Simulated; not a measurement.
# Sharvin conductance of Au (Fm-3m), part 2 of 2

Is Au (Fm-3m) a good ballistic conductor?

unnamed code; plane-wave DFT, PBE, PAW files; ballistic transport by layer matching (Landauer), zero bias.

So far, lead conductance per cell (G₀): step 3 (current along the normal of (100)) 0.949.

## Step 5: Current along the normal of (111)

The cell is set up so that its first two vectors span the (111) plane. A perfect crystal passes every channel, so the count of right-moving states at the Fermi level is the result.

System of this step: Au. Symmetry: Fm-3m, No. 225, cubic system. The conventional cell has a = 4.078 Å, b = 4.078 Å, c = 4.078 Å, α = 90.00°, β = 90.00°, γ = 90.00°. Au has 12 Au at 2.88 Å nearest. built on the (1 1 1) plane.

Input file input.yaml:

```yaml
crystal:
  lattice:
    - [2.8837582304, 0.0, 0.0]
    - [-1.4418791152, 2.4974078859, 0.0]
    - [0.0, 0.0, 7.063736206]
  atoms:
    - { symbol: Au, position: [0.0, 0.0, 0.0] }
    - { symbol: Au, position: [0.3333333333, 0.6666666667, 0.3333333333] }
    - { symbol: Au, position: [0.6666666667, 0.3333333333, 0.6666666667] }
hamiltonian:
  xc: pbe
scf:
  occupations: { method: fermi_dirac, width: 0.1 }
kpoints:
  mp_grid: { grid: [16, 16, 6] }
output:
  transmission:
    leads: [[0, 0]]
    kmesh: [34, 34]
    e_range: [-0.27, 0.27]
    de: 0.036
```

Launch:

```sh
dft run input.yaml --threads 4 --pin off --max-ram 14336MiB --backend cpu --events-out ev --progress --plain --runs-dir out
```

Numbers of over 12 decimals in the logs are rounded to 6 here.

Output:

```text
[...]
Crystal: 3 atoms, lattice volume = 50.872 Å³
Basis set: ecut = 420 eV, 995 PW (Γ)
Bands: 35, of which v1, the nominal top of the filled ones, is band 29 counted from 1 (28 counted from 0)
Symmetry: 36 space group operations
[...]
k-points: 162 of 1536
[...]
SCF iter   1: F=—  HF=-39447.909767 eV  |F-HF|=—  |Δ(HF+E_count)|=         —  Δρ=1.53e-3  dr2=1.80e-4  ethr=1.77e-3  ⟨swp⟩=5.5  Hψ=19329  notcnv=0  defer=43
[...]
SCF iter   6: F=-39447.912185 eV  HF=-39447.912185 eV  |F-HF|=6.48e-10  |Δ(HF+E_count)|=   2.53e-9  Δρ=2.57e-6  dr2=1.93e-9  ethr=4.75e-11  ⟨swp⟩=4.5  Hψ=14381  notcnv=0
SCF 1 converged in 6 iterations: F = -39447.912185 eV  dr2 = 1.93e-9
[...]
transmission: 108 of 1026 steps passed
transmission: 207 of 1026 steps passed
[...]
transmission: 1026 of 1026 steps passed
SCF converged after 6 iterations
Free energy (F): -39447.912185 eV
[...]
Internal energy: -39447.883959 eV  (E = F + TS)
E sigma→0 (E₀):  -39447.898072 eV
Entropy (-TS):   -0.028226 eV (-9.409 meV/atom)
Fermi energy:    20.791580 eV
[...]
--- Band table (eV; the first three rows and the last of 162) ---
  k-point 0: bands = [... 25 lower, 17.5955, 18.2134, 18.2134, 18.2134, 18.2134, 28.6964, 28.6964, 35.2467, ... 2 higher]
  k-point 1: bands = [... 25 lower, 17.8826, 17.8977, 17.8977, 18.5160, 18.5160, 26.5801, 30.8985, 35.1242, ... 2 higher]
  k-point 2: bands = [... 25 lower, 17.6529, 17.6529, 18.7326, 18.7326, 19.1066, 24.7653, 33.0523, 34.8146, ... 2 higher]
  k-point 161: bands = [... 25 lower, 18.6826, 18.8349, 23.5204, 23.5204, 24.4079, 25.1047, 25.1047, 25.6596, ... 2 higher]
--- Transmission ---
  basis      : 61 plane waves across, 9 finite elements along
  points     : 114, standing for a mesh of 34 x 34
[...]
crystal 0  : Au3, at the sites [0, 0], period 7.0637 Å: whole cells are its period
[...]
filled         : 26.9 meV under the level at which it is neutral
    channels       : 7.811419e-1 a spin
[...]
slowest decay  : 0.0395 /Å at (0.0588, 0.0294)
```

Run time: 30 s. Hardware: 4 threads of Arm Neoverse V2, shared host; peak memory 0.46 GiB.

This step gave:

```yaml
free_energy: -39447.9122 eV
energy_at_zero_smearing: -39447.8981 eV
fermi_energy: 20.79 eV
cell_area: 7.202 Å²
ballistic_conductance_of_the_lead: 8.43e14 S/m²
estimated_errors_of_the_lead_s_conductance: 0, 3.3, 0 % (band edges, k-mesh, distance from neutral)
lead_conductance_per_cell: 0.7833 G₀
```

Per spin. The open channels, zone mean, lead by energy, zero at the Fermi level:

| energy (eV) | open channels, zone mean, lead |
| --- | --- |
| -0.270 | 0.781 |
| -0.234 | 0.781 |
| -0.198 | 0.781 |
| -0.162 | 0.781 |
| -0.126 | 0.792 |
| -0.090 | 0.792 |
| -0.054 | 0.792 |
| -0.018 | 0.781 |
| 0.018 | 0.781 |
| 0.054 | 0.781 |
| 0.090 | 0.792 |
| 0.126 | 0.792 |
| 0.162 | 0.812 |
| 0.198 | 0.833 |
| 0.234 | 0.833 |
| 0.270 | 0.833 |

Open channels over k1 and k2. At -0.0180 eV from the Fermi level (the log's summary may quote the solved energy on the other side of it).

Values, 12 rows by 16 columns, each cell a mean:
```
1.00 1.00 1.00 1.00 1.00 1.00 1.00 1.00 1.00 0.88 0.00 0.00 0.00 0.00 0.00 0.50
1.00 1.00 1.00 1.00 1.00 1.00 1.00 1.00 1.00 0.99 0.65 0.07 0.00 0.00 0.00 0.00
1.00 1.00 1.00 1.00 1.00 1.00 1.00 1.00 1.00 1.00 1.00 0.83 0.21 0.00 0.00 0.00
1.00 1.00 1.00 1.00 1.00 1.00 1.00 1.00 1.00 1.00 1.00 1.00 0.95 0.41 0.01 0.00
1.00 1.00 1.00 1.00 1.00 1.00 0.98 0.61 0.94 1.00 1.00 1.00 1.00 1.00 0.65 0.41
1.00 1.00 1.00 1.00 1.00 1.00 0.73 0.02 0.02 0.71 1.00 1.00 1.00 1.00 1.00 1.00
1.00 1.00 1.00 1.00 1.00 1.00 1.00 0.50 0.14 0.26 1.00 1.00 1.00 1.00 1.00 1.00
0.50 0.10 0.68 1.00 1.00 1.00 1.00 1.00 0.97 0.98 1.00 1.00 1.00 1.00 1.00 1.00
0.47 0.00 0.02 0.45 0.96 1.00 1.00 1.00 1.00 1.00 1.00 1.00 1.00 1.00 1.00 1.00
0.47 0.00 0.00 0.00 0.24 0.86 1.00 1.00 1.00 1.00 1.00 1.00 1.00 1.00 1.00 1.00
0.50 0.00 0.00 0.00 0.00 0.08 0.72 1.00 1.00 1.00 1.00 1.00 1.00 1.00 1.00 1.00
0.98 0.50 0.35 0.35 0.35 0.35 0.62 1.00 1.00 1.00 1.00 1.00 1.00 1.00 1.00 1.00
```
Columns: k1 (b1) from -0.5 to 0.471; rows upwards: k2 (b2) from -0.5 to 0.471.

K parallel (0, 0); listed up to 1.5 Å⁻¹. The Im kz of the slowest decaying states by energy, zero at the Fermi level:

| energy (eV) | decay 1 (Å⁻¹) | decay 2 (Å⁻¹) | decay 3 (Å⁻¹) | decay 4 (Å⁻¹) |
| --- | --- | --- | --- | --- |
| -0.270 | 0.123 | 0.572 | 0.879 | 0.943 |
| -0.234 | 0.125 | 0.576 | 0.880 | 0.945 |
| -0.198 | 0.127 | 0.580 | 0.881 | 0.948 |
| -0.162 | 0.129 | 0.584 | 0.882 | 0.950 |
| -0.126 | 0.131 | 0.588 | 0.883 | 0.953 |
| -0.090 | 0.133 | 0.592 | 0.884 | 0.955 |
| -0.054 | 0.135 | 0.596 | 0.884 | 0.958 |
| -0.018 | 0.136 | 0.600 | 0.885 | 0.960 |
| 0.018 | 0.138 | 0.603 | 0.886 | 0.962 |
| 0.054 | 0.139 | 0.607 | 0.887 | 0.964 |
| 0.090 | 0.141 | 0.611 | 0.888 | 0.966 |
| 0.126 | 0.142 | 0.614 | 0.889 | 0.969 |
| 0.162 | 0.143 | 0.617 | 0.890 | 0.971 |
| 0.198 | 0.144 | 0.621 | 0.890 | 0.973 |
| 0.234 | 0.145 | 0.624 | 0.891 | 0.975 |
| 0.270 | 0.146 | 0.627 | 0.892 | 0.977 |

The ballistic conductance of the lead is 8.4e14 S/m², 8.1 % under the 9.2e14 S/m² of the last finished run.

## Step 6: Sums over the Fermi surface

This step: plane-wave DFT, PBE, PAW files; ballistic transport by layer matching (Landauer), zero bias; Drude sums at 300 K from the states by energy.

This step gave:

```yaml
neutral_level: -0.05832 eV from the run's Fermi level
dos_at_the_fermi_level: 0.2803 states/eV a cell
dos_at_the_fermi_level_per_atom: 0.2803 states/eV an atom
plasma_energies: 8.982, 8.982, 8.982 eV
r_m_s_fermi_speed: 1366515 m/s
resistivity_x_relaxation_time_principal_values: 6.07e-22, 6.07e-22, 6.07e-22 Ω m s
resistivity_x_relaxation_time: 6.07e-22 Ω m s
```

Conductivity over relaxation time, 300 K, Cartesian axes of the cell (S/(m s)):

```
1648750000000000065536                      0                      0
                     0 1648750000000000065536                      0
                     0                      0 1648750000000000065536
```

Density of states, thermal kernel of 300 K against energy, zero at the neutral level; read off at these points:

| energy (eV) | density of states, thermal kernel of 300 K (states/eV a cell) |
| --- | --- |
| -1.50 | 0.283 |
| -1.40 | 0.280 |
| -1.30 | 0.280 |
| -1.20 | 0.280 |
| -1.10 | 0.281 |
| -1.00 | 0.283 |
| -0.90 | 0.283 |
| -0.80 | 0.283 |
| -0.65 | 0.283 |
| -0.55 | 0.283 |
| -0.45 | 0.282 |
| -0.35 | 0.282 |
| -0.25 | 0.282 |
| -0.15 | 0.281 |
| -0.05 | 0.281 |
| 0.00 | 0.280 |
| 0.05 | 0.280 |
| 0.15 | 0.280 |
| 0.25 | 0.279 |
| 0.35 | 0.278 |
| 0.45 | 0.278 |
| 0.55 | 0.277 |
| 0.65 | 0.277 |
| 0.80 | 0.277 |
| 0.90 | 0.278 |
| 1.00 | 0.279 |
| 1.10 | 0.277 |
| 1.20 | 0.275 |
| 1.30 | 0.273 |
| 1.40 | 0.271 |
| 1.50 | 0.268 |

Table of squared plasma energy, xx = yy = zz by chemical potential, zero at the neutral level:

| chemical potential (eV) | squared plasma energy, xx = yy = zz (eV²) |
| --- | --- |
| -1.50 | 46.8 |
| -1.40 | 49.4 |
| -1.35 | 50.7 |
| -1.25 | 53.3 |
| -1.20 | 54.6 |
| -1.10 | 57.1 |
| -1.00 | 59.7 |
| -0.95 | 61.0 |
| -0.85 | 63.4 |
| -0.75 | 65.7 |
| -0.70 | 66.9 |
| -0.60 | 69.1 |
| -0.55 | 70.2 |
| -0.45 | 72.3 |
| -0.35 | 74.3 |
| -0.30 | 75.2 |
| -0.20 | 77.1 |
| -0.10 | 78.9 |
| -0.05 | 79.8 |
| 0.00 | 80.7 |
| 0.05 | 81.5 |
| 0.10 | 82.3 |
| 0.20 | 83.9 |
| 0.30 | 85.4 |
| 0.35 | 86.1 |
| 0.45 | 87.5 |
| 0.55 | 88.8 |
| 0.60 | 89.5 |
| 0.70 | 90.6 |
| 0.75 | 91.2 |
| 0.85 | 92.2 |
| 0.95 | 93.2 |
| 1.00 | 93.6 |
| 1.10 | 94.4 |
| 1.20 | 95.1 |
| 1.25 | 95.3 |
| 1.35 | 95.8 |
| 1.40 | 95.9 |
| 1.50 | 96.2 |

The last column is rho x lambda for a spherical Fermi surface alone. Sharvin, by row:

| run | G per area (S/m²) | 0.75 / (G per area) (Ω m²) |
| --- | --- | --- |
| hkl100 | 8.84e14 | 8.48e-16 |
| hkl110 | 9.17e14 | 8.18e-16 |
| hkl111 | 8.43e14 | 8.90e-16 |

## Step 7: Transmission mesh of span 20 Å

This rung of the mesh ladder takes 10×10 points.

This step: plane-wave DFT, PBE, PAW files; ballistic transport by layer matching (Landauer), zero bias.

Edit input.yaml of step 5 so:

```diff
@@ -18,3 +18,3 @@
     leads: [[0, 0]]
-    kmesh: [34, 34]
+    kmesh: [10, 10]
     e_range: [-0.27, 0.27]
```

Output:

```text
[...]
Crystal: 3 atoms, lattice volume = 50.872 Å³
Basis set: ecut = 420 eV, 995 PW (Γ)
Bands: 35, of which v1, the nominal top of the filled ones, is band 29 counted from 1 (28 counted from 0)
Symmetry: 36 space group operations
[...]
k-points: 162 of 1536
[...]
SCF iter   1: F=—  HF=-39447.909767 eV  |F-HF|=—  |Δ(HF+E_count)|=         —  Δρ=1.53e-3  dr2=1.80e-4  ethr=1.77e-3  ⟨swp⟩=5.5  Hψ=19329  notcnv=0  defer=43
[...]
SCF iter   6: F=-39447.912185 eV  HF=-39447.912185 eV  |F-HF|=6.48e-10  |Δ(HF+E_count)|=   2.53e-9  Δρ=2.57e-6  dr2=1.93e-9  ethr=4.75e-11  ⟨swp⟩=4.5  Hψ=14381  notcnv=0
SCF 1 converged in 6 iterations: F = -39447.912185 eV  dr2 = 1.93e-9
[...]
transmission: 18 of 126 steps passed
transmission: 27 of 126 steps passed
[...]
transmission: 126 of 126 steps passed
SCF converged after 6 iterations
Free energy (F): -39447.912185 eV
[...]
Internal energy: -39447.883959 eV  (E = F + TS)
E sigma→0 (E₀):  -39447.898072 eV
Entropy (-TS):   -0.028226 eV (-9.409 meV/atom)
Fermi energy:    20.791580 eV
[...]
--- Band table (eV; the first three rows and the last of 162) ---
  k-point 0: bands = [... 25 lower, 17.5955, 18.2134, 18.2134, 18.2134, 18.2134, 28.6964, 28.6964, 35.2467, ... 2 higher]
  k-point 1: bands = [... 25 lower, 17.8826, 17.8977, 17.8977, 18.5160, 18.5160, 26.5801, 30.8985, 35.1242, ... 2 higher]
  k-point 2: bands = [... 25 lower, 17.6529, 17.6529, 18.7326, 18.7326, 19.1066, 24.7653, 33.0523, 34.8146, ... 2 higher]
  k-point 161: bands = [... 25 lower, 18.6826, 18.8349, 23.5204, 23.5204, 24.4079, 25.1047, 25.1047, 25.6596, ... 2 higher]
--- Transmission ---
  basis      : 61 plane waves across, 9 finite elements along
  points     : 14, standing for a mesh of 10 x 10
[...]
crystal 0  : Au3, at the sites [0, 0], period 7.0637 Å: whole cells are its period
[...]
filled         : 17.8 meV over the level at which it is neutral
    channels       : 8.700000e-1 a spin
[...]
slowest decay  : 0.1378 /Å at (0.0000, 0.0000)
```

Elapsed: 5.8 s, on 4 threads; peak memory 0.46 GiB; 18 s of CPU time.

The run finished with changed settings (output.transmission.kmesh = [10, 10]); it serves as a test.

## Step 8: Transmission mesh of span 40 Å

This rung of the mesh ladder takes 18×18 points.

Edit input.yaml of step 7 so:

```diff
@@ -18,3 +18,3 @@
     leads: [[0, 0]]
-    kmesh: [10, 10]
+    kmesh: [18, 18]
     e_range: [-0.27, 0.27]
```

Output:

```text
[...]
Crystal: 3 atoms, lattice volume = 50.872 Å³
Basis set: ecut = 420 eV, 995 PW (Γ)
Bands: 35, of which v1, the nominal top of the filled ones, is band 29 counted from 1 (28 counted from 0)
Symmetry: 36 space group operations
[...]
k-points: 162 of 1536
[...]
SCF iter   1: F=—  HF=-39447.909767 eV  |F-HF|=—  |Δ(HF+E_count)|=         —  Δρ=1.53e-3  dr2=1.80e-4  ethr=1.77e-3  ⟨swp⟩=5.5  Hψ=19329  notcnv=0  defer=43
[...]
SCF iter   6: F=-39447.912185 eV  HF=-39447.912185 eV  |F-HF|=6.48e-10  |Δ(HF+E_count)|=   2.53e-9  Δρ=2.57e-6  dr2=1.93e-9  ethr=4.75e-11  ⟨swp⟩=4.5  Hψ=14381  notcnv=0
SCF 1 converged in 6 iterations: F = -39447.912185 eV  dr2 = 1.93e-9
[...]
transmission: 36 of 333 steps passed
transmission: 72 of 333 steps passed
[...]
transmission: 333 of 333 steps passed
SCF converged after 6 iterations
Free energy (F): -39447.912185 eV
[...]
Internal energy: -39447.883959 eV  (E = F + TS)
E sigma→0 (E₀):  -39447.898072 eV
Entropy (-TS):   -0.028226 eV (-9.409 meV/atom)
Fermi energy:    20.791580 eV
[...]
--- Band table (eV; the first three rows and the last of 162) ---
  k-point 0: bands = [... 25 lower, 17.5955, 18.2134, 18.2134, 18.2134, 18.2134, 28.6964, 28.6964, 35.2467, ... 2 higher]
  k-point 1: bands = [... 25 lower, 17.8826, 17.8977, 17.8977, 18.5160, 18.5160, 26.5801, 30.8985, 35.1242, ... 2 higher]
  k-point 2: bands = [... 25 lower, 17.6529, 17.6529, 18.7326, 18.7326, 19.1066, 24.7653, 33.0523, 34.8146, ... 2 higher]
  k-point 161: bands = [... 25 lower, 18.6826, 18.8349, 23.5204, 23.5204, 24.4079, 25.1047, 25.1047, 25.6596, ... 2 higher]
--- Transmission ---
  basis      : 61 plane waves across, 9 finite elements along
  points     : 37, standing for a mesh of 18 x 18
[...]
crystal 0  : Au3, at the sites [0, 0], period 7.0637 Å: whole cells are its period
[...]
filled         : 3.0 meV over the level at which it is neutral
    channels       : 8.055556e-1 a spin
[...]
slowest decay  : 0.0997 /Å at (0.0556, 0.0000)
```

It took 11 s on 4 threads; peak memory 0.46 GiB.

The run finished with changed settings (output.transmission.kmesh = [18, 18]); it serves as a test.

## Step 9: Transmission mesh of span 130 Å: output.transmission.kmesh = [54, 54]

This rung of the mesh ladder takes 54×54 points.

Edit input.yaml of step 8 so:

```diff
@@ -18,3 +18,3 @@
     leads: [[0, 0]]
-    kmesh: [18, 18]
+    kmesh: [54, 54]
     e_range: [-0.27, 0.27]
```

Output:

```text
[...]
Crystal: 3 atoms, lattice volume = 50.872 Å³
Basis set: ecut = 420 eV, 995 PW (Γ)
Bands: 35, of which v1, the nominal top of the filled ones, is band 29 counted from 1 (28 counted from 0)
Symmetry: 36 space group operations
[...]
k-points: 162 of 1536
[...]
SCF iter   1: F=—  HF=-39447.909767 eV  |F-HF|=—  |Δ(HF+E_count)|=         —  Δρ=1.53e-3  dr2=1.80e-4  ethr=1.77e-3  ⟨swp⟩=5.5  Hψ=19329  notcnv=0  defer=43
[...]
SCF iter   6: F=-39447.912185 eV  HF=-39447.912185 eV  |F-HF|=6.48e-10  |Δ(HF+E_count)|=   2.53e-9  Δρ=2.57e-6  dr2=1.93e-9  ethr=4.75e-11  ⟨swp⟩=4.5  Hψ=14381  notcnv=0
SCF 1 converged in 6 iterations: F = -39447.912185 eV  dr2 = 1.93e-9
[...]
transmission: 252 of 2439 steps passed
transmission: 495 of 2439 steps passed
[...]
transmission: 2439 of 2439 steps passed
SCF converged after 6 iterations
Free energy (F): -39447.912185 eV
[...]
Internal energy: -39447.883959 eV  (E = F + TS)
E sigma→0 (E₀):  -39447.898072 eV
Entropy (-TS):   -0.028226 eV (-9.409 meV/atom)
Fermi energy:    20.791580 eV
[...]
--- Band table (eV; the first three rows and the last of 162) ---
  k-point 0: bands = [... 25 lower, 17.5955, 18.2134, 18.2134, 18.2134, 18.2134, 28.6964, 28.6964, 35.2467, ... 2 higher]
  k-point 1: bands = [... 25 lower, 17.8826, 17.8977, 17.8977, 18.5160, 18.5160, 26.5801, 30.8985, 35.1242, ... 2 higher]
  k-point 2: bands = [... 25 lower, 17.6529, 17.6529, 18.7326, 18.7326, 19.1066, 24.7653, 33.0523, 34.8146, ... 2 higher]
  k-point 161: bands = [... 25 lower, 18.6826, 18.8349, 23.5204, 23.5204, 24.4079, 25.1047, 25.1047, 25.6596, ... 2 higher]
--- Transmission ---
  basis      : 61 plane waves across, 9 finite elements along
  points     : 271, standing for a mesh of 54 x 54
[...]
crystal 0  : Au3, at the sites [0, 0], period 7.0637 Å: whole cells are its period
[...]
filled         : 23.2 meV under the level at which it is neutral
    channels       : 8.076132e-1 a spin
[...]
slowest decay  : 0.0169 /Å at (0.0556, 0.0370)
```

Elapsed: 68 s, on 4 threads; peak memory 0.46 GiB; 3.2 min of CPU time.

This step gave:

```
ballistic conductance of the lead          : 8.59e14 S/m²
estimated errors of the lead's conductance : 0, 1, 0.5 % (band edges, k-mesh, distance from neutral)
lead conductance per cell                  : 0.7987 G₀
```

Per spin. Table of open channels, zone mean, lead by energy, zero at the Fermi level:

| energy (eV) | open channels, zone mean, lead |
| --- | --- |
| -0.270 | 0.775 |
| -0.234 | 0.779 |
| -0.198 | 0.775 |
| -0.162 | 0.775 |
| -0.126 | 0.779 |
| -0.090 | 0.777 |
| -0.054 | 0.781 |
| -0.018 | 0.789 |
| 0.018 | 0.808 |
| 0.054 | 0.808 |
| 0.090 | 0.803 |
| 0.126 | 0.803 |
| 0.162 | 0.808 |
| 0.198 | 0.808 |
| 0.234 | 0.806 |
| 0.270 | 0.810 |

Open channels over k1 and k2. At -0.0180 eV from the Fermi level (the log's summary may quote the solved energy on the other side of it).

Ten even steps from '_' (0.00) to '@' (1.00), each cell a mean:
```
@@@@@@@@@@@@@@@@@@@@@@@@@@@@@@@@@@@@**==____________--==**@@
@@@@@@@@@@@@@@@@@@@@@@@@@@@@@@@@@@@@++____________________**
@@@@@@@@@@@@@@@@@@@@@@@@@@@@@@@@@@@@@@##__________________==
@@@@@@@@@@@@@@@@@@@@@@@@@@@@@@@@@@@@@@@@++__________________
@@@@@@@@@@@@@@@@@@@@@@@@@@@@@@@@@@@@@@@@@@##..______________
@@@@@@@@@@@@@@@@@@@@@@@@@@@@@@@@@@@@@@@@@@@@@@--____________
@@@@@@@@@@@@@@@@@@@@@@@@@@@@@@@@@@@@@@@@@@@@@@@@**__________
@@@@@@@@@@@@@@@@@@@@@@@@@@@@@@@@@@@@@@@@@@@@@@@@@@%%++____--
@@@@@@@@@@@@@@@@@@@@@@@@@@@@@@@@@@@@@@@@@@@@@@@@@@@@@@##==##
@@@@@@@@@@@@@@@@@@@@@@@@##____..%%@@@@@@@@@@@@@@@@@@@@@@@@@@
@@@@@@@@@@@@@@@@@@@@@@@@##________++@@@@@@@@@@@@@@@@@@@@@@@@
@@@@@@@@@@@@@@@@@@@@@@@@@@**______::@@@@@@@@@@@@@@@@@@@@@@@@
@@@@@@@@@@@@@@@@@@@@@@@@@@@@%%----++@@@@@@@@@@@@@@@@@@@@@@@@
@@....##@@@@@@@@@@@@@@@@@@@@@@@@@@@@@@@@@@@@@@@@@@@@@@@@@@@@
**______::%%@@@@@@@@@@@@@@@@@@@@@@@@@@@@@@@@@@@@@@@@@@@@@@@@
++__________++@@@@@@@@@@@@@@@@@@@@@@@@@@@@@@@@@@@@@@@@@@@@@@
++____________--@@@@@@@@@@@@@@@@@@@@@@@@@@@@@@@@@@@@@@@@@@@@
++______________..##@@@@@@@@@@@@@@@@@@@@@@@@@@@@@@@@@@@@@@@@
**__________________**@@@@@@@@@@@@@@@@@@@@@@@@@@@@@@@@@@@@@@
@@..__________________**@@@@@@@@@@@@@@@@@@@@@@@@@@@@@@@@@@@@
@@++____________________##@@@@@@@@@@@@@@@@@@@@@@@@@@@@@@@@@@
@@@@%%%%++==========++%%@@@@@@@@@@@@@@@@@@@@@@@@@@@@@@@@@@@@
```
Columns: k1 (b1) from -0.5 to 0.481; rows upwards: k2 (b2) from -0.5 to 0.481.

K parallel (0, 0); listed up to 1.5 Å⁻¹. Im kz of the slowest decaying states against energy, zero at the Fermi level:

(Unchanged from step 5.)

## Step 10: Conductance against the mesh

This step: plane-wave DFT, PBE, PAW files; ballistic transport by layer matching (Landauer), zero bias; conductance against the mesh across the current.

Ballistic conductance of the lead against span of the mesh:

| span of the mesh (Å) | ballistic conductance of the lead (S/m²) |
| --- | --- |
| 20.0 | 9.4e14 |
| 40.0 | 8.7e14 |
| 80.0 | 8.4e14 |
| 130.0 | 8.6e14 |

## Step 11: Outcome

```json
{
 "Sharvin conductance along the normal of (100)": "8.8e14 S/m²",
 "Sharvin conductance along the normal of (110)": "9.2e14 S/m²",
 "Sharvin conductance along the normal of (111)": "8.4e14 S/m²",
 "DOS at the Fermi level per atom": "0.280 states/eV an atom",
 "r.m.s. Fermi speed": "1.4e6 m/s",
 "resistivity × relaxation time": "6.1e-22 Ω m s"
}
```

What this shows: Au (Fm-3m) conducts ballistically at 0.84 to 0.92×10¹⁵ S/m², near copper's free-electron value, G0 k_F²/4π = 1.14×10¹⁵ S/m² for k_F = 1.36 Å⁻¹. The mean over these directions is 0.88×10¹⁵ S/m²; for a spherical Fermi surface 3/(4 G/A) would give ρλ = 8.5×10⁻¹⁶ Ω m², and narrow wires want a small ρλ. The best direction conducts 8.8 % more than the worst, well beyond the error estimate of up to 3.6 % for each. With the measured resistivity, 2.271 µΩ cm at 300 K (CRC Handbook of Chemistry and Physics, 84th ed., 2003, Electrical Resistivity of Pure Metals), ρτ gives a relaxation time of 27 fs and a mean free path near 36 nm. A ballistic conductance counts channels; it says nothing of how often electrons scatter. Spin-orbit coupling is left out, which matters for Au.

[Logs are printed without paths, hosts, clocks, repeated set-up lines and the standing remarks that a program may print on its own settings, such as how far it seeks lower states.]

[Hosts, paths, dates, database ids (printed as entryN), source tags and the programs' standing remarks are cut or masked in the printed files.]
